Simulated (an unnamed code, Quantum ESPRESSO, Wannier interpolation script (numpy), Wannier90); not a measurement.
# Ta: spin Hall conductivity from Wannier functions, part 2 of 3

Aim: the intrinsic spin Hall conductivity of Ta and its change with filling.

Quantum ESPRESSO and Wannier90; PBE, plane waves, spinors with spin–orbit coupling; Wannier interpolation.

So far. Step 2 (The state with spin–orbit coupling): The run, held to time reversal, converged; its Fermi energy lies at 18.49 eV on this program's zero.

## Step 7: Check of the interpolation

Level of this step: PBE plane-wave DFT on spinors with spin-orbit coupling, PseudoDojo norm-conserving fully relativistic potentials; Wannier interpolation (Wannier90).

Before any sum the model is held against the path.

Contents of w.win:

```
(the same file with)
geninterp = true
```

Command:

```sh
$ OMP_NUM_THREADS=1 postw90.x w > geninterp.out
```

What it wrote:

```text
[excerpt: banners, tables of k-points and intermediate centres left out]
                                    SYSTEM
                                    ------
                              Lattice Vectors (Ang)
                    a_1    -1.651280   1.651280   1.651280
                    a_2     1.651280  -1.651280   1.651280
                    a_3     1.651280   1.651280  -1.651280
                   Unit Cell Volume:      18.01035  (Ang^3)
                        Reciprocal-Space Vectors (Ang^-1)
                    b_1     0.000000   1.902520   1.902520
                    b_2     1.902520   0.000000   1.902520
                    b_3     1.902520   1.902520  -0.000000
 *----------------------------------------------------------------------------*
 |   Site       Fractional Coordinate          Cartesian Coordinate (Ang)     |
 +----------------------------------------------------------------------------+
 | ta   1   0.00000   0.00000   0.00000   |    0.00000   0.00000   0.00000    |
 *----------------------------------------------------------------------------*
 *-------------------------------- POSTW90 -----------------------------------*
 |  Number of Wannier Functions               :                18             |
 |  Number of electrons per state             :                 1             |
 |  Scissor shift applied to conduction bands :             0.000             |
 |  Number of valence bands                   :       not defined             |
 |  Fermi energy (eV)                         :             0.000             |
 |  Output verbosity (1=low, 5=high)          :                 1             |
 |  Timing Level (1=low, 5=high)              :                 1             |
 |  Optimisation (0=memory, 3=speed)          :                 3             |
[... cut ...]
 |  Global interpolation k-points defined     :                 F             |
 *----------------------------------------------------------------------------*
 *----------------------------------------------------------------------------*
 *------------------------Generic Band Interpolation--------------------------*
 |  Compute Properties at given k-points      :                 T             |
 |  Calculate band gradients                  :                 F             |
 |  Write data into a single file             :                 T             |
 *----------------------------------------------------------------------------*
 *---------------------------------- K-MESH ----------------------------------*
 +----------------------------------------------------------------------------+
 |                    Distance to Nearest-Neighbour Shells                    |
 |                    ------------------------------------                    |
 |          Shell             Distance (Ang^-1)          Multiplicity         |
 |          -----             -----------------          ------------         |
 +----------------------------------------------------------------------------+
 | The b-vectors are chosen automatically                                     |
 | The following shells are used:                       1                     |
 +----------------------------------------------------------------------------+
 |                        Shell   # Nearest-Neighbours                        |
 |                        -----   --------------------                        |
 |                          1              12                                 |
 +----------------------------------------------------------------------------+
 | Completeness relation is fully satisfied [Eq. (B1), PRB 56, 12847 (1997)]  |
 +----------------------------------------------------------------------------+
 |                  b_k Vectors (Ang^-1) and Weights (Ang^2)                  |
 |                  ----------------------------------------                  |
 |            No.         b_k(x)      b_k(y)      b_k(z)        w_b           |
 |            ---        --------------------------------     --------        |
 +----------------------------------------------------------------------------+
 |                           b_k Directions (Ang^-1)                          |
 |                           -----------------------                          |
 |            No.           x           y           z                         |
 |            ---        --------------------------------                     |
 +----------------------------------------------------------------------------+
 Reading restart information from file w.chk :
 written on   at 19:29:35 ... done
 *---------------------------------------------------------------------------*
 |                      Generic Band Interpolation routines                  |
 *---------------------------------------------------------------------------*
 |                                All done.                                  |
 *---------------------------------------------------------------------------*
 All done: postw90 exiting
```

Wannier model against the run's bands. Electronic bands along the path, in eV, zero at the Fermi level; # counts the bands kept:

| point | #1 | #2 | #3 | #4 | #5 | #6 | #7 | #8 |
| --- | --- | --- | --- | --- | --- | --- | --- | --- |
| Γ | -7.92 | -7.92 | 0.56 | 0.56 | 0.56 | 0.56 | 0.99 | 0.99 |
| halfway | -3.65 | -3.65 | -1.03 | -1.03 | 1.00 | 1.00 | 1.45 | 1.45 |
| H | -3.83 | -3.83 | -3.83 | -3.83 | 6.73 | 6.73 | 6.73 | 6.73 |
| halfway | -2.96 | -2.96 | -1.94 | -1.94 | 1.03 | 1.03 | 1.89 | 1.89 |
| N | -4.40 | -4.40 | -1.57 | -1.57 | 1.47 | 1.47 | 3.95 | 3.95 |
| halfway | -5.65 | -5.65 | -0.58 | -0.58 | -0.18 | -0.18 | 3.33 | 3.33 |
| Γ | -7.92 | -7.92 | 0.56 | 0.56 | 0.56 | 0.56 | 0.99 | 0.99 |
| halfway | -4.60 | -4.60 | -1.11 | -1.11 | -1.00 | -1.00 | 3.94 | 3.94 |
| P | -1.71 | -1.71 | -1.10 | -1.10 | -1.10 | -1.10 | 5.14 | 5.14 |
| halfway | -1.89 | -1.89 | -1.63 | -1.63 | -1.56 | -1.56 | 4.31 | 4.31 |
| H | -3.83 | -3.83 | -3.83 | -3.83 | 6.73 | 6.73 | 6.73 | 6.73 |

The same for DFT:

| point | #1 | #2 | #3 | #4 | #5 | #6 | #7 | #8 |
| --- | --- | --- | --- | --- | --- | --- | --- | --- |
| Γ | -7.92 | -7.92 | 0.56 | 0.56 | 0.56 | 0.56 | 0.99 | 0.99 |
| H | -3.83 | -3.83 | -3.83 | -3.83 | 6.65 | 6.65 | 6.65 | 6.65 |
| N | -4.40 | -4.40 | -1.57 | -1.57 | 1.47 | 1.47 | 3.88 | 3.88 |
| Γ | -7.92 | -7.92 | 0.56 | 0.56 | 0.56 | 0.56 | 0.99 | 0.99 |
| P | -1.71 | -1.71 | -1.06 | -1.06 | -1.06 | -1.06 | 5.11 | 5.11 |
| H | -3.83 | -3.83 | -3.83 | -3.83 | 6.65 | 6.65 | 6.65 | 6.65 |

Numbers from this step:

```
miss along the path near the Fermi energy, r.m.s.  : 0.0176 eV
miss along the path near the Fermi energy, largest : 0.0585 eV
```

## Step 8: Berry-phase sums

The spin Berry curvature peaks sharply where spin–orbit coupling splits states near the Fermi energy, so the sum is repeated on finer meshes, and a temperature smooths the occupation step.

A script takes Wannier90's subspace and gauge as they are, with no iterations of its own, and reads the exact spin matrices. Pairs of states closer than 0.02 eV are damped in the spin and orbital sums (the key broadening serves the optics alone). Meshes are rounded to multiples of the Wannier mesh, and the results are averaged over the point group, which imposes its zeros and equalities. 

Contents of berry.in:

```
seed = w
model = wannier90
reduce_mesh = true
fermi_energy = 18.48534
temperature = 100
threads = 2
electrons = 5
meshes = 42 42 42  90 90 90  132 132 132
outer_window = 10.36 58.65
frozen_window = 10.36 21.49
broadening = 0.1
```

Command:

```sh
$ python berry.py berry.in
```

What it wrote:

```text
Wannier interpolation of Berry-phase quantities

 bands 38, functions 18, k-points 216 (6 6 6), neighbours 12
 states in the outer window: 32 to 36; frozen: 4 to 10
 subspace: Omega_I = 17.9576 A^2 [...]; least singular value of the projections 3.56e-02; [...]; share on the trial orbitals 0.9625
 total spread 30.8293 A^2
   n      centre (A)                     spread (A^2)
   1    0.0000    0.0000    0.0000     2.2102
   2    0.0000    0.0000    0.0000     2.2102
   3    0.0000    0.0000    0.0000     2.4146
   4    0.0000    0.0000    0.0000     2.4146
   5    0.0000    0.0000    0.0000     2.4147
   6    0.0000    0.0000    0.0000     2.4147
[...]
sums are averaged over 96 operations of the point group (48 with time reversal)
 Fermi level of the model for 5 electrons at 100 K: 18.4195 eV (-66 meV from the typed one)
 model ready after 5 s

 anomalous Hall conductivity at the Fermi level (S/cm)
   mesh            T = 0: yz          zx          xy    |  T: yz          zx          xy       seconds   points summed
   42   42   42          0.0         0.0         0.0  |         0.0         0.0         0.0      16.4     74088
   90   90   90          0.0         0.0         0.0  |         0.0         0.0         0.0       5.8     25920
  132  132  132          0.0         0.0         0.0  |         0.0         0.0         0.0      15.9     70848
 mesh 42 42 42: spin Hall z:xy x:yz y:zx    -118.0    -118.0    -118.0; orbital    4117.4    4117.4    4117.4; Nernst   0.000   0.000   0.000
 mesh 90 90 90: spin Hall z:xy x:yz y:zx    -119.1    -119.1    -119.1; orbital    4118.3    4118.3    4118.3; Nernst   0.000   0.000   0.000
 mesh 132 132 132: spin Hall z:xy x:yz y:zx    -118.5    -118.5    -118.5; orbital    4117.0    4117.0    4117.0; Nernst   0.000   0.000   0.000
 largest part removed by the averaging on the shifted mesh 42 42 42 (noise of model and mesh): ahc 0, shc 29, ohc 27

 at the Fermi level, T = 100 K: states below 5.000, density of states 1.326 /eV a cell
[...]
plasma energies xx yy zz (eV):    8.719    8.719    8.719
[...]
spin Hall conductivity ((hbar/e) S/cm); rows current, columns field
   x         0.0        0.0        0.0
             0.0        0.0     -118.5
             0.0      118.5        0.0
   y         0.0        0.0      118.5
             0.0        0.0        0.0
          -118.5        0.0        0.0
   z         0.0     -118.5        0.0
           118.5        0.0        0.0
             0.0        0.0        0.0
 orbital (atom-centred) Hall conductivity ((hbar/e) S/cm); rows current, columns field
   x         0.0        0.0        0.0
             0.0        0.0     4117.0
             0.0    -4117.0        0.0
   y         0.0        0.0    -4117.0
             0.0        0.0        0.0
          4117.0        0.0        0.0
   z         0.0     4117.0        0.0
         -4117.0        0.0        0.0
             0.0        0.0        0.0
[...]
done after 43 s
```

It took 43 s on 2 threads; peak memory 0.33 GiB; 84 s of CPU time.

Counting electrons on the dense mesh moves the Fermi energy by -66 meV from the typed one; the mesh and smearing of the self-consistent run and the miss of the model all enter. All sums of the script use the moved value.

The model follows the run's bands within 1.5 eV of the Fermi energy to 18 meV r.m.s. and 58 meV at worst, inside the 50 and 400 meV that were set as limits.

On the meshes from coarse to fine the spin Hall component z:xy at 100 K reads -118, -119 and -118 (hbar/e) S/cm. The last step changes it by under 1 %, so at the Fermi energy the sum has settled for this model.

T = 100 K, mesh [132, 132, 132]. Table of spin Hall conductivity, z:xy = x:yz = y:zx by shift of the Fermi energy, zero at the neutral filling:

shift of the Fermi energy (eV), spin Hall conductivity, z:xy = x:yz = y:zx ((hbar/e) S/cm) and a bar from the least value:
```
    -1.50        564 ##############################
    -1.40        534 #############################
    -1.30        286 #########################
    -1.20         43 ####################
    -1.10       -175 #################
    -1.00       -261 ###############
    -0.90       -274 ###############
    -0.80       -294 ##############
    -0.65       -354 #############
    -0.55       -479 ###########
    -0.45       -444 ############
    -0.35       -220 ################
    -0.25       -117 ##################
    -0.15        -99 ##################
    -0.05       -108 ##################
     0.00       -118 ##################
     0.05       -132 #################
     0.15       -170 #################
     0.25       -227 ################
     0.35       -306 ##############
     0.45       -414 ############
     0.55       -572 #########
     0.65       -794 #####
     0.80       -931 ###
     0.90      -1001 #
     1.00      -1066 
     1.10      -1081 
     1.20      -1034 #
     1.30       -993 ##
     1.40       -962 ##
     1.50       -939 ###
```

The orbital current is built from atom-centred L of all projected shells; its size, and at times its sign, hang on that choice and on the model.

T = 100 K, mesh [132, 132, 132]. The orbital Hall conductivity, z:xy = x:yz = y:zx by shift of the Fermi energy, zero at the neutral filling:

| shift of the Fermi energy (eV) | orbital Hall conductivity, z:xy = x:yz = y:zx ((hbar/e) S/cm) |
| --- | --- |
| -1.50 | 3482 |
| -1.40 | 3252 |
| -1.30 | 3119 |
| -1.20 | 3136 |
| -1.10 | 3214 |
| -1.00 | 3291 |
| -0.90 | 3378 |
| -0.80 | 3462 |
| -0.65 | 3582 |
| -0.55 | 3656 |
| -0.45 | 3730 |
| -0.35 | 3717 |
| -0.25 | 3811 |
| -0.15 | 3947 |
| -0.05 | 4064 |
| 0.00 | 4117 |
| 0.05 | 4167 |
| 0.15 | 4256 |
| 0.25 | 4332 |
| 0.35 | 4390 |
| 0.45 | 4425 |
| 0.55 | 4417 |
| 0.65 | 4347 |
| 0.80 | 4436 |
| 0.90 | 4440 |
| 1.00 | 4442 |
| 1.10 | 4443 |
| 1.20 | 4450 |
| 1.30 | 4452 |
| 1.40 | 4445 |
| 1.50 | 4429 |

Lorentzian half width 0.1 eV; sound only where both levels lie in the frozen window. Table of interband conductivity, Re xx = Re yy = Re zz by photon energy:

| photon energy (eV) | interband conductivity, Re xx = Re yy = Re zz (S/cm) |
| --- | --- |
| 0.000 | 642 |
| 0.200 | 680 |
| 0.400 | 519 |
| 0.600 | 570 |
| 0.800 | 695 |
| 1.000 | 936 |
| 1.200 | 1317 |
| 1.400 | 1596 |
| 1.600 | 1719 |
| 1.800 | 1778 |
| 2.000 | 2080 |
| 2.200 | 2816 |
| 2.400 | 3700 |
| 2.600 | 4641 |
| 2.800 | 5629 |
| 3.000 | 6455 |
| 3.200 | 7065 |
| 3.400 | 7411 |
| 3.600 | 7473 |
| 3.800 | 7441 |
| 4.000 | 7314 |
| 4.200 | 7239 |
| 4.400 | 7399 |
| 4.600 | 7786 |
| 4.800 | 8870 |
| 5.000 | 11156 |
| 5.200 | 13810 |
| 5.400 | 17026 |
| 5.600 | 15467 |
| 5.800 | 12131 |
| 6.000 | 9470 |

[end of part 2 of 3]

[Logs and program files are shortened in this print: banners, set-up blocks, solver, clock and traceback lines can be left out without a mark of their own.]

[Logs are printed without paths, hosts, clocks, repeated set-up lines and the standing remarks that a program may print on its own settings, such as how far it seeks lower states.]

[Hosts, paths, dates, database ids (printed as entryN), source tags and the programs' standing remarks are cut or masked in the printed files.]

[Where a cell is said to come from a database of computed structures, the database is the Materials Project.]

[Lattice constants of own cells that a recipe calls measured were typed without a cited source.]

[This study's Quantum ESPRESSO runs used version 7.5.]
